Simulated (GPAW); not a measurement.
# Calculated records

```json
{"subject": "BaS: optical spectrum from first principles", "lattice_ang": [[0.0, 3.1938, 3.1938], [3.1938, 0.0, 3.1938], [3.1938, 3.1938, 0.0]], "atoms": [["Ba", 0.0, 0.0, 0.0], ["S", 0.5, 0.5, 0.5]], "method": "DFT, PBE, plane-wave PAW (GPAW data sets), scalar-relativistic, RPA, optical limit (and 2 further levels or steps)", "program": "GPAW 26.7.0", "settings_of_one_run": "response mesh 9×9×9, line width 0.15 eV, local field cutoff 60 eV, cutoff 500 eV, RPA kernel", "cost": "3 runs, 79 s in all on 1 thread of Arm Neoverse V1, shared host (the runs of this entry)", "notes": "Excitons and phonon-assisted transitions are missing; PBE gaps are as a rule too small, which pulls the onset down and ε∞ up. Distinct maxima of Im ε, read by a parabola through the highest points, lie at 5.55 eV (5.2), 6.23 eV (6.0), 6.84 eV (6.4) and 9.32 eV (2.1). Spin-orbit coupling is left out although heavy atoms are present.", "results": {"electronic_dielectric_constant_eps_infinity_mean_over_x_y_and_z_by_symmetry_where_fewer_were_run_rpa": "4.49", "main_peak_of_im_epsilon_first_axis": "6.84 eV"}}
```

[Machine, clock and banner lines and Python warnings are left out of the logs.]

[Logs are printed without paths, hosts, clocks, repeated set-up lines and the standing remarks that a program may print on its own settings, such as how far it seeks lower states.]

[Hosts, paths, dates, database ids (printed as entryN), source tags and the programs' standing remarks are cut or masked in the printed files.]
